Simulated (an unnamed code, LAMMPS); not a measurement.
# A frame of liquid aqueous FeCl2 from 298 K (168 atoms): geometry optimisation

Wanted: the relaxed structure of a frame of liquid aqueous FeCl2 from 298 K (168 atoms) and its electronic structure.

Method: Kohn-Sham DFT, PBE, PAW (set soft_2), plane waves, in the unnamed code.

### 1. Set-up

The cell holds 168 atoms: 55 O, 110 H, 1 Fe and 2 Cl. Its edges and angles: a = 11.886 Å, b = 11.886 Å, c = 11.886 Å, α = 90.0°, β = 90.0°, γ = 90.0°. 55 H2O, 1 Fe2+, 2 Cl- placed at random, at 1.1 g/cm³; overlaps pushed apart, then 10 ps at 398 K with divalent ions of Li, Roberts, Chakravorty and Merz (J. Chem. Theory Comput. 9, 2733 (2013)); Joung-Cheatham ions (J. Phys. Chem. B 112, 9020 (2008)); SPC/E water (Berendsen, Grigera and Straatsma, J. Phys. Chem. 91, 6269 (1987)). Snapshot after 20 ps at 298 K and fixed volume.

What the set-up can't give: The network of contacts between molecules at the start is that of the classical potential that made the cell. The functional has no dispersion term, which matters for the binding between molecules or layers. The density was typed from a rule of thumb and may lie off the real one at this temperature. Without a Hubbard term or exact exchange, open shells on Fe are likely too delocalised. Only the Γ point is sampled, in a cell whose shortest periodic width is 12 Å.

### 2. How the cell was made

A classical potential makes the cell.

This step: classical MD, divalent ions of Li, Roberts, Chakravorty and Merz (J. Chem. Theory Comput. 9, 2733 (2013)); Joung-Cheatham ions (J. Phys. Chem. B 112, 9020 (2008)); SPC/E water (Berendsen, Grigera and Straatsma, J. Phys. Chem. 91, 6269 (1987)) (LAMMPS 22 Jul 2025 - Update 4).

in.lmp

```
# liquid aqueous FeCl2
units real
atom_style full
boundary p p p
bond_style harmonic
angle_style harmonic
dihedral_style opls
improper_style harmonic
special_bonds lj 0 0 0.5 coul 0 0 0.75
read_data data.lmp
neigh_modify delay 0 every 1 check yes one 4000
comm_modify cutoff 12.0
timestep 0.5
thermo_style custom step time temp pe press density
thermo_modify norm yes
# push overlapping molecules apart
pair_style soft 2.6
pair_coeff * * 0.0
variable a equal ramp(1,60)
fix ad all adapt 1 pair soft a * * v_a
velocity all create 398 151715 mom yes dist gaussian
fix lim all nve/limit 0.03
fix lan all langevin 398 398 50 151716 zero yes
thermo 1000
run 3000 post no
unfix ad
pair_style lj/cut/coul/long 9.0
pair_modify mix arithmetic tail yes
pair_coeff 1 1 0.1553 3.1660   # O
pair_coeff 2 2 0.0000 1.0000   # H
pair_coeff 3 3 0.0095 2.4126   # Fe
pair_coeff 4 4 0.0128 4.8305   # Cl
kspace_style pppm 1.0e-4
thermo 100
# [... 17 lines left out ...]
compute msd all msd com yes
thermo 5000
fix md all nvt temp 298 298 100
run 20000 post no
print "== T298: mean square displacement over the hold $(c_msd[4]:%.2f) A^2"
unfix md
uncompute msd
write_dump all custom T298.dump id type xs ys zs modify sort id
```

On the command line:

```sh
lmp -in in.lmp -log none -nocite
```

Numbers of over 12 decimals in the logs are rounded to 6 here.

Output:

```text
LAMMPS (22 Jul 2025 - Update 4)
Reading data file ...
  orthogonal box = (0 0 0) to (11.8865 11.8865 11.8865)
  168 atoms
  orthogonal box = (0 0 0) to (11.8865 11.8865 11.8865)
  110 bonds
  55 angles
   Step          Time           Temp          PotEng         Press         Density
         0   0              398            0.18618955     8961.0905      1.1049988
      1000   500            349.18382      0.83222273     27596.369      1.1049988
      2000   1000           389.68644      0.85254022     42792.605      1.1049988
      3000   1500           360.08938      0.65805241     46025.586      1.1049988
PPPM initialization ...
  G vector (1/distance) = 0.30777292
  grid = 8 8 8
  estimated relative force accuracy = 5.3911169e-05
   Step          Time           Temp          PotEng         Press         Density
      3000   1500           360.08938      0.39411861     65928.909      1.1049988
[... 13 lines left out ...]
      2000   1000           388.08852     -6.875919       8240.9527      1.1049988
   Step          Time           Temp          PotEng         Press         Density
      2000   1000           578.6677      -7.3836233     -2514.8729      1.1049988
[... 5 lines left out ...]
   Step          Time           Temp          PotEng         Press         Density
[... 4 lines left out ...]
   Step          Time           Temp          PotEng         Press         Density
[... 2 lines left out ...]
     25000   24000          267.90232     -7.4895731     -2191.5404      1.1049988
     30000   29000          278.73117     -7.4185118     -1240.2695      1.1049988
     35000   34000          233.4432      -7.456498       1537.0599      1.1049988
     37000   36000          291.72957     -7.3370688      167.92759      1.1049988
== T298: mean square displacement over the hold 16.02 A^2
```

The input also reads data.lmp (atoms, bonds and types; not printed here).

### 3. Single point at the start

The forces at the start show how far the geometry lies from a minimum of this functional.

input.yaml

```yaml
crystal:
  lattice:
    - [11.8865, 0.0, 0.0]
    - [0.0, 11.8865, 0.0]
    - [0.0, 0.0, 11.8865]
  atoms:
    - { symbol: O, position: [0.29871, 0.19818, 0.46717] }
    - { symbol: H, position: [0.23213, 0.1532, 0.4921] }
    - { symbol: H, position: [0.32925, 0.16586, 0.39575] }
    - { symbol: O, position: [0.27871, 0.62782, 0.28571] }
    - { symbol: H, position: [0.30107, 0.69021, 0.33753] }
    - { symbol: H, position: [0.34183, 0.61157, 0.23252] }
    - { symbol: O, position: [0.64247, 0.10142, 0.02583] }
    - { symbol: H, position: [0.65729, 0.09567, 0.10844] }
    - { symbol: H, position: [0.71286, 0.08344, 0.9834] }
    - { symbol: O, position: [0.82286, 0.73711, 0.92319] }
    - { symbol: H, position: [0.87589, 0.79158, 0.88717] }
    - { symbol: H, position: [0.77452, 0.77766, 0.97884] }
    - { symbol: O, position: [0.1649, 0.29223, 0.13814] }
    - { symbol: H, position: [0.12002, 0.32043, 0.07281] }
    - { symbol: H, position: [0.1659, 0.20811, 0.13725] }
    - { symbol: O, position: [0.74461, 0.84204, 0.41498] }
    - { symbol: H, position: [0.72738, 0.89217, 0.48031] }
    - { symbol: H, position: [0.67488, 0.80097, 0.392] }
    - { symbol: O, position: [0.25031, 0.82996, 0.40268] }
    - { symbol: H, position: [0.21567, 0.81794, 0.32696] }
    - { symbol: H, position: [0.22489, 0.90391, 0.43372] }
    - { symbol: O, position: [0.12069, 0.24102, 0.82134] }
    - { symbol: H, position: [0.18643, 0.20705, 0.86135] }
    - { symbol: H, position: [0.09819, 0.31233, 0.85989] }
    - { symbol: O, position: [0.22787, 0.06733, 0.16862] }
    - { symbol: H, position: [0.17497, 0.01485, 0.20766] }
    - { symbol: H, position: [0.30235, 0.0663, 0.20774] }
    - { symbol: O, position: [0.42416, 0.07328, 0.30379] }
    - { symbol: H, position: [0.48789, 0.1282, 0.3049] }
    - { symbol: H, position: [0.4364, 0.01493, 0.36314] }
    - { symbol: O, position: [0.50605, 0.90871, 0.14574] }
    - { symbol: H, position: [0.48499, 0.98186, 0.18157] }
    [... 130 atom lines left out ...]
    - { symbol: O, position: [0.55904, 0.76151, 0.60141] }
    - { symbol: H, position: [0.57118, 0.67897, 0.59062] }
    - { symbol: H, position: [0.59754, 0.78653, 0.67191] }
    - { symbol: Fe, position: [0.35879, 0.31496, 0.58267], spin: 4.0 }
    - { symbol: Cl, position: [0.08957, 0.05188, 0.47946] }
    - { symbol: Cl, position: [0.67451, 0.46853, 0.16736] }
magnetization:
  spin_polarized: true
kpoints:
  mp_grid: { grid: [1, 1, 1] }
hamiltonian:
  xc: pbe
scf:
  occupations: { method: fermi_dirac, width: 0.05 }
  lower_state_search: "off"
output:
  forces: true
  stress: true
  populations: true
  dos:
    method: { smearing: { sigma: 0.1 } }
    de: 0.1
    projected: { site_lists: { Cl: [Cl], Fe: [Fe], H: [H], O: [O] } }
  eigenvalues: true
```

On the command line:

```sh
dft run input.yaml --threads 4 --pin off --max-ram 8192MiB --backend cpu --events-out ev --progress --plain --runs-dir out
```

Output:

```text
Engine: dft, x86_64-unknown-linux-gnu
Pseudopotentials: kind: paw
Pseudopotential: O, paw, valence charge 6, recommended cutoff 420 eV (normal), O.paw
Pseudopotential: H, paw, valence charge 1, recommended cutoff 420 eV (normal), H.paw
Pseudopotential: Fe, paw, valence charge 16, recommended cutoff 420 eV (normal), Fe.paw
Pseudopotential: Cl, paw, valence charge 7, recommended cutoff 420 eV (normal), Cl.paw
Functional definition: PBE
  parameter kappa = 0.804
  parameter beta = 0.066725
  exchange = pbe_x(kappa = kappa, mu = beta*pi^2/3)
  correlation = pbe_c(beta = beta)
Crystal: 168 atoms, lattice volume = 1679.430 Å³
Basis set: ecut = 420 eV, 32795 PW (Γ), exchange–correlation on 160×160×160 points (8 copies of the dense FFT grid, shifted against one another)
Bands: 405, of which v1, the nominal top of the filled ones, is band 235 counted from 1 (234 counted from 0)
Symmetry: 1 space group operations
Space group: P1 (ITA 1), of the structure as read, at distance tolerance 1.2e-4 Å
Magnetic group: BNS 1.1 (UNI 1), of the structure as read, at distance tolerance 1.2e-4 Å
k-points: 1
Non-local potential: O, projectors of the file, l = 0: 2, l = 1: 2, l = 2: 1
Non-local potential: H, projectors of the file, l = 0: 2, l = 1: 1
Non-local potential: Fe, projectors of the file, l = 0: 3, l = 1: 2, l = 2: 3, l = 3: 1
Non-local potential: Cl, projectors of the file, l = 0: 2, l = 1: 2, l = 2: 2
PAW form: soft (Blöchl's): semilocal exchange-correlation on the pseudo side does not see the compensation charge
PAW one-centre angular grid: O, 110 points (default); XC on 64 Gauss nodes
PAW one-centre angular grid: H, 110 points (default); XC on 64 Gauss nodes
PAW one-centre angular grid: Fe, 590 points (default); XC on 64 Gauss nodes
PAW one-centre angular grid: Cl, 110 points (default); XC on 64 Gauss nodes
Starting moments: Σ|m| = 4 μB on 1 of 168 sites
Initial wavefunctions: pseudopotential atomic-orbital guess
Functional: x = pbe(κ = 0.804, μ = 0.219515), c = pbe(β = 0.066725)
SCF iter   1: F=—  HF=-39725.086461 eV  |F-HF|=—  |Δ(HF+E_count)|=         —  Δρ=1.11e-1 (↑6.10e-2 ↓1.11e-1)  dr2=6.03e2  dr2_m=1.99e1  M=-0.001 μB ∫|m|=0.296 μB  β_m=0.30  ethr=3.10e-3  ⟨swp⟩=6.0  Hψ=3750  notcnv=0  defer=181
preconditioner: auto → Resta (q_TF=auto, 2.207 Å⁻¹)  ε∞=2.0  [insulator: Δε(μ)=0.439 eV  Ē_g=18.795 eV  σ=0.050 eV  W_gap=0.51  n_scr=304 (ndim 8)  ℏωp=19.2 eV  f_vac=0.144  D(μ)=23.77/eV (n_scr^D=122)  ε∞_Penn≈2.0]
spin=Collinear: Resta preconditioning applied to the charge; magnetization (m = ρ↑ − ρ↓) channel mixes plain (no charge-response kernel on spin).
SCF iter   2: F=—  HF=-39661.221430 eV  |F-HF|=—  |Δ(HF+E_count)|=    6.39e1  Δρ=1.07e-1 (↑1.07e-1 ↓4.26e-2)  dr2=4.96e2  dr2_m=1.98e1  M=0.007 μB ∫|m|=0.247 μB  β_m=0.30  ethr=3.10e-3  ⟨swp⟩=4.5  Hψ=1902  notcnv=0  defer=328
Mixer restart at iter 2: flushing history
spin-set hold released at iteration 2 (the charge has settled, or the pull on large starting moments outlasts its swing): the magnetisation degrees of freedom join the quasi-Newton model from the next iteration; the mixer history was flushed
SCF iter   3: F=—  HF=-39696.771804 eV  |F-HF|=—  |Δ(HF+E_count)|=    3.56e1  Δρ=9.31e-2 (↑4.70e-2 ↓9.31e-2)  dr2=4.41e2  dr2_m=9.55e0  M=0.000 μB ∫|m|=0.193 μB  β_m=0.24  ethr=3.10e-3  ⟨swp⟩=3.0  Hψ=1924  notcnv=0  defer=314
SCF iter   4: F=—  HF=-39623.478059 eV  |F-HF|=—  |Δ(HF+E_count)|=    7.33e1  Δρ=3.59e-2 (↑2.44e-2 ↓3.59e-2)  dr2=8.71e1  dr2_m=1.03e0  M=1.813 μB ∫|m|=2.037 μB  β_m=0.37  ethr=3.10e-3  ⟨swp⟩=3.0  Hψ=1566  notcnv=0  defer=322
SCF iter   5: F=—  HF=-39621.910617 eV  |F-HF|=—  |Δ(HF+E_count)|=    1.57e0  Δρ=3.94e-2 (↑2.10e-2 ↓3.94e-2)  dr2=6.30e1  dr2_m=2.30e0  M=3.974 μB ∫|m|=4.025 μB  β_m=0.33  ethr=3.10e-3  ⟨swp⟩=3.5  Hψ=1428  notcnv=0  defer=324
SCF iter   6: F=—  HF=-39617.419267 eV  |F-HF|=—  |Δ(HF+E_count)|=    4.49e0  Δρ=1.77e-2 (↑1.32e-2 ↓1.77e-2)  dr2=4.18e0  dr2_m=2.25e0  M=4.003 μB ∫|m|=4.041 μB  β_m=0.67  ethr=3.10e-3  ⟨swp⟩=3.5  Hψ=1465  notcnv=0  defer=302
SCF iter   7: F=—  HF=-39617.648890 eV  |F-HF|=—  |Δ(HF+E_count)|=   2.30e-1  Δρ=2.53e-2 (↑6.32e-3 ↓2.53e-2)  dr2=1.11e1  dr2_m=3.13e0  M=5.001 μB ∫|m|=5.028 μB  β_m=0.74  ethr=8.90e-4  ⟨swp⟩=2.0  Hψ=1418  notcnv=0  defer=324
SCF iter   8: F=—  HF=-39617.885383 eV  |F-HF|=—  |Δ(HF+E_count)|=   2.36e-1  Δρ=7.77e-3 (↑6.86e-3 ↓7.77e-3)  dr2=2.13e0  dr2_m=1.56e-1  M=4.000 μB ∫|m|=4.081 μB  β_m=0.59  ethr=8.90e-4  ⟨swp⟩=3.0  Hψ=1619  notcnv=0  defer=322
SCF iter   9: F=—  HF=-39617.498374 eV  |F-HF|=—  |Δ(HF+E_count)|=   3.87e-1  Δρ=5.47e-3 (↑3.94e-3 ↓5.47e-3)  dr2=1.04e0  dr2_m=1.15e-1  M=4.000 μB ∫|m|=4.072 μB  β_m=0.79  ethr=4.53e-4  ⟨swp⟩=2.5  Hψ=1199  notcnv=0  defer=322
[...]
SCF iter  13: F=—  HF=-39617.223559 eV  |F-HF|=—  |Δ(HF+E_count)|=   1.08e-2  Δρ=4.78e-3 (↑3.67e-4 ↓4.78e-3)  dr2=5.22e-1  dr2_m=9.20e-2  M=4.343 μB ∫|m|=4.386 μB  β_m=0.91  ethr=5.60e-6  ⟨swp⟩=3.0  Hψ=1049  notcnv=0  defer=323  recentre
SCF iter  14: F=—  HF=-39617.213207 eV  |F-HF|=—  |Δ(HF+E_count)|=   1.04e-2  Δρ=8.08e-4 (↑4.97e-4 ↓8.08e-4)  dr2=2.81e-2  dr2_m=7.48e-4  M=4.089 μB ∫|m|=4.145 μB  β_m=0.64  ethr=5.60e-6  ⟨swp⟩=2.0  Hψ=1409  notcnv=0  defer=323
SCF iter  15: F=—  HF=-39617.209755 eV  |F-HF|=—  |Δ(HF+E_count)|=   3.45e-3  Δρ=3.74e-4 (↑9.20e-5 ↓3.74e-4)  dr2=2.85e-3  dr2_m=6.30e-4  M=4.142 μB ∫|m|=4.195 μB  β_m=0.66  ethr=5.60e-6  ⟨swp⟩=2.0  Hψ=964  notcnv=0  defer=323
SCF iter  16: F=—  HF=-39617.209636 eV  |F-HF|=—  |Δ(HF+E_count)|=   1.19e-4  Δρ=2.52e-4 (↑2.40e-5 ↓2.52e-4)  dr2=1.47e-3  dr2_m=2.48e-4  M=4.139 μB ∫|m|=4.192 μB  β_m=0.64  ethr=6.06e-7  ⟨swp⟩=2.0  Hψ=490  notcnv=0  defer=323
SCF iter  17: F=—  HF=-39617.209577 eV  |F-HF|=—  |Δ(HF+E_count)|=   5.90e-5  Δρ=4.15e-5 (↑1.92e-5 ↓4.15e-5)  dr2=4.33e-5  dr2_m=5.03e-6  M=4.127 μB ∫|m|=4.181 μB  β_m=0.64  ethr=3.13e-7  ⟨swp⟩=2.0  Hψ=493  notcnv=0  defer=323
SCF iter  18: F=—  HF=-39617.209702 eV  |F-HF|=—  |Δ(HF+E_count)|=   1.25e-4  Δρ=1.69e-5 (↑8.43e-6 ↓1.69e-5)  dr2=4.06e-6  dr2_m=9.85e-7  M=4.128 μB ∫|m|=4.182 μB  β_m=0.63  ethr=9.20e-9  ⟨swp⟩=2.0  Hψ=1121  notcnv=0  defer=323
SCF iter  19: F=—  HF=-39617.209703 eV  |F-HF|=—  |Δ(HF+E_count)|=   6.35e-7  Δρ=1.42e-5 (↑3.78e-6 ↓1.42e-5)  dr2=2.79e-6  dr2_m=8.27e-7  M=4.129 μB ∫|m|=4.182 μB  β_m=0.71  ethr=8.65e-10  ⟨swp⟩=2.0  Hψ=959  notcnv=0  defer=323
SCF iter  20: F=—  HF=-39617.209703 eV  |F-HF|=—  |Δ(HF+E_count)|=   5.62e-7  Δρ=9.67e-6 (↑2.88e-6 ↓9.67e-6)  dr2=1.99e-6  dr2_m=3.69e-7  M=4.129 μB ∫|m|=4.182 μB  β_m=0.77  ethr=5.94e-10  ⟨swp⟩=2.0  Hψ=959  notcnv=0  defer=323
SCF iter  21: F=—  HF=-39617.209703 eV  |F-HF|=—  |Δ(HF+E_count)|=   3.92e-8  Δρ=3.32e-6 (↑2.80e-6 ↓3.32e-6)  dr2=4.01e-7  dr2_m=1.48e-8  M=4.129 μB ∫|m|=4.182 μB  β_m=0.67  ethr=4.24e-10  ⟨swp⟩=2.0  Hψ=957  notcnv=0  defer=323
SCF iter  22: F=-39617.209703 eV  HF=-39617.209703 eV  |F-HF|=2.97e-8  |Δ(HF+E_count)|=   7.17e-8  Δρ=1.20e-6 (↑5.92e-7 ↓1.20e-6)  dr2=4.70e-8  dr2_m=4.47e-9  M=4.128 μB ∫|m|=4.182 μB  ethr=2.13e-11  ⟨swp⟩=14.0  Hψ=6404  notcnv=0
SCF 1 converged in 22 iterations: F = -39617.209703 eV  dr2 = 4.70e-8
  greatest PAW one-centre occupation: 1.005 electrons in one spin orbital (limit 2), on the Fe atom at site 165 (counted from 0), in its partial waves of l = 1
SCF converged after 22 iterations
Magnetization: 4.1285 μB (237.0642 up, 232.9358 down)
Absolute magnetization: 4.1819 μB (∫|ρ↑−ρ↓|, with the PAW one-centre terms)
Spin contamination: 0.0652 ħ² per cell (⟨S²⟩ above its minimum at these occupations)
Per-site moments (μB) at R_I (Å): [(0.019099, 0.412497), (0.000452226, 0.412497), (0.00184238, 0.412511), (0.000230773, 0.412491), (-1.970548128608431e-6, [...]
Free energy (F): -39617.209703 eV
Harris-Foulkes:  -39617.209703 eV  (|F-HF|=2.97e-8)
Internal energy: -39617.166946 eV  (E = F + TS)
E sigma→0 (E₀):  -39617.188324 eV
Entropy (-TS):   -0.042757 eV (-0.255 meV/atom)
Fermi energy:    1.920256 eV
--- Per-component energies (eV) ---
  E_band       = -4703.256795
  E_kinetic    = 11765.073055
  E_local      = -41845.229613  (includes V_loc(G=0)·N_el)
  E_nonlocal   = 3119.643095
  E_hartree    = 15697.121787
  E_xc         = -5317.793978
  E_vxc        = -6767.271675  (∫ρ·V_xc dr)
  E_paw        = -11472.037696  (= ΣΔE_a)
  E_vpaw       = -2369.716122  (= ΣTr[D̂ρ^β])
  E_aug_tail   = 0.011066  (compensation charges beyond the density's cutoff)
  E_ewald      = -11563.954663
  E_smearing   = -0.042757  (= −TS)
  E_closure    = -0.000000  (closes the sum)
  Σ components = -39617.209703   (vs F -39617.209703, Δ=0.00e0)
--- Forces (eV/Å), atoms counted from 1 ---
  atom   1  O     -0.47418204    -0.84849449    -0.50748305
  atom   2  H      0.67972014     0.35041386    -0.70232557
  atom   3  H     -0.26330323     0.02243657     0.67564342
  atom   4  O      0.17898022     0.37367975     0.13740692
  atom   5  H     -0.03662528    -1.20877206    -0.82442173
  atom   6  H     -0.34903014     0.45909409     0.69454255
  atom   7  O      0.07507992    -0.23500843     1.05691322
  atom   8  H      0.43150938    -0.05297327    -1.28220041
  atom   9  H     -0.68790738     0.23785870     0.47993773
  atom  10  O     -0.31116589    -0.57429832     0.24144547
  atom  11  H     -0.18401317     0.48483987     0.69399115
  atom  12  H      1.25242455     0.22281603    -0.10717062
  atom  13  O     -1.13583939    -0.10018907    -0.83597535
  atom  14  H      0.63555417    -0.46668951     0.39345785
[...]
atom 167  Cl    -0.14093100    -0.40592392     0.06740929
  atom 168  Cl     0.24688211     0.08496372    -0.10179081
  max |Σ_I F_I| component: 5.07e-5 eV/Å
--- Stress (GPa, compression-positive) ---
       -1.111494       0.374457      -0.025342
        0.374459      -1.717586       0.168470
       -0.025341       0.168474      -1.663616
  P = ⅓ Tr σ = -1.4976 GPa (-14.976 kbar)
--- Band table (eV) ---
  k-point 0 ↑: bands = ["-87.9396", "-54.8986", "-53.6913", "-53.3985", [... 389 levels ...], "11.2665", "11.3122", "11.3518", "11.3710", "11.4186", "11.4477", "11.4647", "11.5131", "11.5320", "11.5753", "11.6061", "11.6494"]
  k-point 0 ↓: bands = ["-83.6272", "-50.0928", "-49.7114", "-49.5765", [... 389 levels ...], "11.2778", "11.3288", "11.3605", "11.3889", "11.4274", "11.4705", "11.5020", "11.5321", "11.5462", "11.5966", "11.6155", "11.6833"]
--- Löwdin populations: 168 sites ---
  site symbol       q [e]    m [muB]
     0      O      6.6968     0.0544
     1      H      0.6361     0.0007
     2      H      0.6143     0.0032
[...]
167     Cl      7.5679     0.0000
  spilling = 0.010464 (of n_electrons = 470.000000)
```

Run time: 1.7 min. Hardware: 4 threads of Intel Xeon Platinum 8259CL at 2.50GHz (Skylake/Cascade Lake), shared host; peak memory 3.7 GiB; 6.6 min of CPU time.

The run gave:

```yaml
free_energy: -39617.2097 eV
free_energy_per_atom: -235.8167 eV/atom
scf_cycles: 22
pressure: -1.498 GPa
r_m_s_force_component: 0.55 eV/Å
longest_force: 1.916 eV/Å
fermi_energy: 1.92 eV
levels_partly_filled_by_over_2_per_cent: 3
total_moment: 4.128 μB
absolute_moment: 4.182 μB
spilling_of_the_projection: 0.01046
```

The r.m.s. force component of 0.55 eV/Å and the pressure of -1.5 GPa set the starting point.

Neighbours are counted within 1.21 Å (H-O), 2.48 Å (O-Fe).

Length of the force by element and coordination:

| element | coordination | atoms | mean length of the force (eV/Å) | spread | least | most |
| --- | --- | --- | --- | --- | --- | --- |
| Cl | all | 2 | 0.358 | 0.0774 | 0.280 | 0.435 |
| Fe | all | 1 | 0.881 | 0 | 0.881 | 0.881 |
| H | all | 110 | 0.951 | 0.308 | 0.173 | 1.66 |
| O | all | 55 | 0.771 | 0.403 | 0.118 | 1.92 |
| O | 2 | 49 | 0.679 | 0.312 | 0.118 | 1.48 |
| O | 3 | 6 | 1.52 | 0.239 | 1.10 | 1.92 |

[end of part 1 of 3]

[Logs are printed without paths, hosts, clocks, repeated set-up lines and the standing remarks that a program may print on its own settings, such as how far it seeks lower states.]

[Hosts, paths, dates, database ids (printed as entryN), source tags and the programs' standing remarks are cut or masked in the printed files.]
